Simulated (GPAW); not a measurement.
## Near-edge structure at the O K edge of IrO2 (P4_2/mnm)

Aim: the dependence of the O K near-edge features of IrO2 (P4_2/mnm) on volume.

Method: X-ray absorption from dipole matrix elements to empty bands, plane-wave PAW PBE, without spin-orbit coupling, in GPAW 26.7.0.

## 1. Starting point

The structure is tetragonal, space group P4_2/mnm (No. 136). Conventional cell: a = 4.505 Å, b = 4.505 Å, c = 3.159 Å, α = 90.00°, β = 90.00°, γ = 90.00°. Nearest to Ir lie 6 O at 1.96 to 2.00 Å. Nearest to O lie 3 Ir at 1.96 to 2.00 Å. Farther neighbours and most contacts between anions are not listed.

As a file:

```cif
data_structure
_symmetry_space_group_name_H-M 'P 1'
_symmetry_Int_Tables_number 1
_cell_length_a 4.5051
_cell_length_b 4.5051
_cell_length_c 3.1586
_cell_angle_alpha 90.000
_cell_angle_beta 90.000
_cell_angle_gamma 90.000
_cell_volume 64.11
loop_
_atom_site_label
_atom_site_type_symbol
_atom_site_fract_x
_atom_site_fract_y
_atom_site_fract_z
_atom_site_occupancy
Ir1 Ir 0.50000 0.50000 0.50000 1
Ir2 Ir 0.00000 0.00000 0.00000 1
O3 O 0.80770 0.19230 0.50000 1
O4 O 0.69230 0.69230 0.00000 1
O5 O 0.19230 0.80770 0.50000 1
O6 O 0.30770 0.30770 0.00000 1
```

## 2. The field without a hole

The ground state comes first: it tells whether the system has a gap, which decides how the excited electron is treated.

scf.py

```python
import numpy as np
from ase import Atoms
from ase.parallel import parprint, paropen
from gpaw import GPAW, PW, FermiDirac, Mixer, MixerDif, setup_paths
from gpaw.test import gen
setup_paths.insert(0, '.')
gen('O', name='nch1s', xcname='PBE', corehole=(1, 0, 0), write_xml=True)
from gpaw.mpi import world
world.barrier()

atoms = Atoms('Ir2O4',
    cell=[[4.5051, 0, 0],
     [0, 4.5051, 0],
     [0, 0, 3.1586]],
    scaled_positions=[[0.5, 0.5, 0.5],
     [0, 0, 0],
     [0.8077, 0.1923, 0.5],
     [0.6923, 0.6923, 0],
     [0.1923, 0.8077, 0.5],
     [0.3077, 0.3077, 0]],
    pbc=True)
atoms.calc = calc = GPAW(legacy_gpaw=True, mode=PW(500, force_complex_dtype=True), xc='PBE', setups={2: 'nch1s'},
    kpts={'size': (6, 6, 8), 'gamma': True}, occupations=FermiDirac(0.05),
    charge=0, mixer=Mixer(0.1, 5, 50), maxiter=150,
    convergence={'density': 0.0001, 'eigenstates': 1e-6}, txt='scf.txt')
energy = atoms.get_potential_energy() + calc.get_reference_energy()
ef = calc.get_fermi_level()
out = dict(energy=energy, fermi=ef, forces=atoms.get_forces().tolist())
parprint(f'all-electron energy {energy:.4f} eV, Fermi level {ef:.4f} eV')
ev = np.array([[calc.get_eigenvalues(k, s) for k in range(len(calc.get_ibz_k_points()))] for s in range(calc.get_number_of_spins())])
out['homo'], out['lumo'], out['counts'] = ev[ev < ef].max(), ev[ev > ef].min(), sorted(set((ev < ef).sum((0, 2)).tolist()))
out['filled'] = (ev[:, 0] < ef).sum(1).tolist()
import json
with paropen('out.json', 'w') as f:
    json.dump(out, f)
```

The run is started by

```sh
> OMP_NUM_THREADS=1 mpirun -n 4 gpaw python scf.py
```

Numbers of over 12 decimals in the logs are rounded to 6 here.

The program printed:

```text
Input parameters:
  convergence: {density: 0.0001,
                eigenstates: 1e-06}
  kpts: {gamma: True,
         size: (6, 6, 8)}
  maxiter: 150
  mixer: {backend: pulay,
          beta: 0.1,
          method: separate,
          nmaxold: 5,
          weight: 50}
  mode: {ecut: 500.0,
         force_complex_dtype: True,
         name: pw}
  occupations: {fixmagmom: False,
                name: fermi-dirac,
                width: 0.05}
  setups: {2: nch1s}
  xc: PBE

Initialize ...

[... PAW data sets ...]

Reference energy: -977133.107990  # eV

Spin-paired calculation

[... convergence settings ...]
Symmetries present (total): 4
  [... symmetry matrices ...]

288 k-points: 6 x 6 x 8 Monkhorst-Pack grid + [1/12,1/12,1/16]
65 k-points in the irreducible part of the Brillouin zone
       k-points in crystal coordinates                weights
   0:     0.00000000    0.00000000    0.00000000          1/288
   1:     0.00000000    0.00000000    0.12500000          2/288
   2:     0.00000000    0.00000000    0.25000000          2/288
   3:     0.00000000    0.00000000    0.37500000          2/288
   4:     0.00000000    0.00000000    0.50000000          1/288
   5:     0.16666667   -0.16666667    0.00000000          2/288
   6:     0.16666667   -0.16666667    0.12500000          4/288
   7:     0.16666667   -0.16666667    0.25000000          4/288
   8:     0.16666667   -0.16666667    0.37500000          4/288
   9:     0.16666667   -0.16666667    0.50000000          2/288
          ...
  64:     0.50000000    0.50000000    0.50000000          1/288

Wave functions: Plane wave expansion
  Cutoff energy: 500.000 eV
  Number of coefficients (min, max): 1612, 1660
  Pulay-stress correction: 0.000000 eV/Ang^3 (de/decut=0.000000)
  Using FFTW library
  Wavefunction extrapolation:
    Improved wavefunction reuse through dual PAW basis

Occupation numbers: Fermi-Dirac:
  width: 0.0500  # eV

Eigensolver
   Davidson(niter=2)

Densities:
  Coarse grid: 24*24*18 grid
  Fine grid: 48*48*36 grid
  Total Charge: 0.000000

Density mixing:
  Method: separate
  Backend: pulay
  Linear mixing parameter: 0.1
  old densities: 5
  Width of damping distribution: 1.1
  Damping of long wavelength oscillations: 50

[... Hamiltonian set-up ...]
Number of atoms: 6
Number of atomic orbitals: 40
Number of bands in calculation: 37
Number of valence electrons: 54
Bands to converge: occupied

... initialized

Initializing position-dependent things.

Density initialized from atomic densities
Creating initial wave functions:
  37 bands from LCAO basis set

Positions:
   0 Ir     2.252550    2.252550    1.579300    ( 0.0000,  0.0000,  0.0000)
   1 Ir     0.000000    0.000000    0.000000    ( 0.0000,  0.0000,  0.0000)
   2 O      3.638769    0.866331    1.579300    ( 0.0000,  0.0000,  0.0000)
   3 O      3.118881    3.118881    0.000000    ( 0.0000,  0.0000,  0.0000)
   4 O      0.866331    3.638769    1.579300    ( 0.0000,  0.0000,  0.0000)
   5 O      1.386219    1.386219    0.000000    ( 0.0000,  0.0000,  0.0000)

Unit cell:
           periodic     x           y           z      points  spacing
  1. axis:    yes    4.505100    0.000000    0.000000    24     0.1877
  2. axis:    yes    0.000000    4.505100    0.000000    24     0.1877
  3. axis:    yes    0.000000    0.000000    3.158600    18     0.1755

  Lengths:   4.505100   4.505100   3.158600
  Angles:   90.000000  90.000000  90.000000

Effective grid spacing dv^(1/3) = 0.1835

iter:   1   -46.089565
iter:   2   -44.070725   -1.30  -1.10
iter:   3   -42.762736   -1.12  -1.23
iter:   4   -42.765177   -2.68  -1.53
iter:   5   -43.618547   -1.27  -1.54
iter:   6   -42.766602   -1.67  -1.68
iter:   7   -42.768303   -2.43  -2.57
iter:   8   -42.760512c  -3.86  -2.58
iter:   9   -42.760646c  -4.72  -3.18
iter:  10   -42.760587c  -5.84  -3.39
iter:  11   -42.760607c  -5.55  -3.54
iter:  12   -42.760600c  -6.41c -4.10c

Converged after 12 iterations.

Dipole moment: (0.000021, -0.000021, 0.000000) |e|*Ang

Energy contributions relative to reference atoms: (reference = -977133.107990)

Kinetic:        +33.808748
Potential:      -32.247065
External:        +0.000000
XC:             -43.762302
Entropy (-ST):   -0.022686
Local:           -0.548638
SIC:             +0.000000
--------------------------
Free energy:    -42.771943
Extrapolated:   -42.760600

Showing only first 2 kpts
 Kpt  Band  Eigenvalues  Occupancy
  0    25      6.58212    2.00000
  0    26      6.67707    2.00000
  0    27      9.67378    0.00000
  0    28     10.11828    0.00000

  1    25      7.28500    2.00000
  1    26      7.28500    2.00000
  1    27      9.96601    0.00000
  1    28     10.03529    0.00000

Fermi level: 8.85882

No gap
No difference between direct/indirect transitions

Forces in eV/Ang:
  0 Ir    0.00016   -0.00016    0.00000
  1 Ir    0.00134   -0.00134    0.00000
  2 O     0.06500   -0.06500    0.00000
  3 O    -0.06411   -0.06510    0.00000
  4 O    -0.06409    0.06409    0.00000
  5 O     0.06510    0.06411    0.00000
Scalar-relativistic atomic PBE calculation for O (Oxygen, Z=8)
Core hole in 1s state (1s occupation: 2.0)
300 radial gridpoints.
|------------------------------------------------|
|------------------------------------------------|
[... the atom generator's iteration count ...]

Energy contributions:
-------------------------
Kinetic:      +74.889487
XC:            -8.275248
Potential:   -141.614183
-------------------------
Total:        -74.999944

state      eigenvalue         ekin         rmax
-----------------------------------------------
1s^2.0 :   -18.913699    29.145489        0.129
2s^2.0 :    -0.880545     3.220963        0.871
2p^4.0 :    -0.331818     2.539146        0.819
-----------------------------------------------
(units: Bohr and Hartree)

Generating PAW setup
Kinetic energy of the core from tauc = 58.337696
Cutoffs:
rc(s)=1.300
rc(p)=1.130
rc(d)=1.170
rc(vbar)=1.300
rc(comp)=1.260
rc(nct)=1.300

Kinetic energy of the core states: 58.290978
Charge: 0.0
Core electrons: 2.0
Valence electrons: 6.0
Pseudo-core charge: 0.000736
Shape function alpha=6.299
Pseudo-electron charge 5.680117
state    eigenvalue         norm
--------------------------------
2s(2) :    -0.880545     1.081993
*s    :     0.119455
2p(4) :    -0.331818     0.878848
*p    :     0.668182
*d    :     0.000000
--------------------------------

Diagonalizing with gridspacing h=0.050

state   all-electron     PAW
-------------------------------
2s:      -0.880545    -0.881653
2p:      -0.331818    -0.335594
*d:                    0.049820
*f:                    0.077145
-------------------------------
all-electron energy -977175.8686 eV, Fermi level 8.8588 eV
```

It took 22 s on 4 MPI ranks of Arm Neoverse V1, shared host; peak memory 0.21 GiB; 90 s of CPU time.

The mesh shows no gap, so the system is treated as a metal and the core electron is put at the Fermi level (neutral cell).

## 3. Supercell without a hole, the energy reference

The photon energy needs a difference of total energies, so the cell and mesh of the coming hole run are first run without a hole.

Changes to scf.py since step 2:

```diff
@@ -10,15 +10,21 @@
 
-atoms = Atoms('Ir2O4',
-    cell=[[4.5051, 0, 0],
-     [0, 4.5051, 0],
-     [0, 0, 3.1586]],
-    scaled_positions=[[0.5, 0.5, 0.5],
+atoms = Atoms('Ir4O8',
+    cell=[[4.5051, 0, 3.1586],
+     [0, 4.5051, 3.1586],
+     [-4.5051, 0, 3.1586]],
+    scaled_positions=[[0.25, 0.5, 0.75],
+     [0.75, 0.5, 0.25],
      [0, 0, 0],
-     [0.8077, 0.1923, 0.5],
-     [0.6923, 0.6923, 0],
-     [0.1923, 0.8077, 0.5],
-     [0.3077, 0.3077, 0]],
+     [0.5, 0, 0.5],
+     [0.5577, 0.1923, 0.75],
+     [0.0577, 0.1923, 0.25],
+     [0, 0.6923, 0.3077],
+     [0.5, 0.6923, 0.8077],
+     [0.9423, 0.8077, 0.75],
+     [0.4423, 0.8077, 0.25],
+     [0, 0.3077, 0.6923],
+     [0.5, 0.3077, 0.1923]],
     pbc=True)
-atoms.calc = calc = GPAW(legacy_gpaw=True, mode=PW(500, force_complex_dtype=True), xc='PBE', setups={2: 'nch1s'},
-    kpts={'size': (6, 6, 8), 'gamma': True}, occupations=FermiDirac(0.05),
+atoms.calc = calc = GPAW(legacy_gpaw=True, mode=PW(500, force_complex_dtype=True), xc='PBE', setups={4: 'nch1s'},
+    kpts={'size': (5, 5, 5), 'gamma': True}, occupations=FermiDirac(0.1),
     charge=0, mixer=Mixer(0.1, 5, 50), maxiter=150,
```

The program printed:

```text
Input parameters:
  convergence: {density: 0.0001,
                eigenstates: 1e-06}
  kpts: {gamma: True,
         size: (5, 5, 5)}
  maxiter: 150
  mixer: {backend: pulay,
          beta: 0.1,
          method: separate,
          nmaxold: 5,
          weight: 50}
  mode: {ecut: 500.0,
         force_complex_dtype: True,
         name: pw}
  occupations: {fixmagmom: False,
                name: fermi-dirac,
[...]
2s(2) :    -0.880545     1.081993
*s    :     0.119455
2p(4) :    -0.331818     0.878848
*p    :     0.668182
*d    :     0.000000
--------------------------------

Diagonalizing with gridspacing h=0.050

state   all-electron     PAW
-------------------------------
2s:      -0.880545    -0.881653
2p:      -0.331818    -0.335594
*d:                    0.049820
*f:                    0.077145
-------------------------------
all-electron energy -1954351.7092 eV, Fermi level 8.8819 eV
[key lines of the parts left out:]
Converged after 14 iterations.
Dipole moment: (-0.000000, 0.000000, -0.000000) |e|*Ang
Free energy:    -85.592963
Fermi level: 8.88193
```

Elapsed: 72 s, on 4 MPI ranks; peak memory 0.3 GiB; 4.8 min of CPU time.

Reference energy: -1954351.709 eV with the cores included.

[end of part 1 of 4]

[Banner, clock and machine lines of the logs are left out without a mark of their own.]

[Logs are printed without paths, hosts, clocks, repeated set-up lines and the standing remarks that a program may print on its own settings, such as how far it seeks lower states.]

[Hosts, paths, dates, database ids (printed as entryN), source tags and the programs' standing remarks are cut or masked in the printed files.]

[Lists of maxima count a maximum above −3 eV only where it reaches 4 % of the highest in the window and stands out from its surroundings by 2 % of it (1.5 % where it reaches 55 %); shoulders and weaker maxima are passed over, and of the rest the first, up to two pre-edge ones and the few strongest are named.]
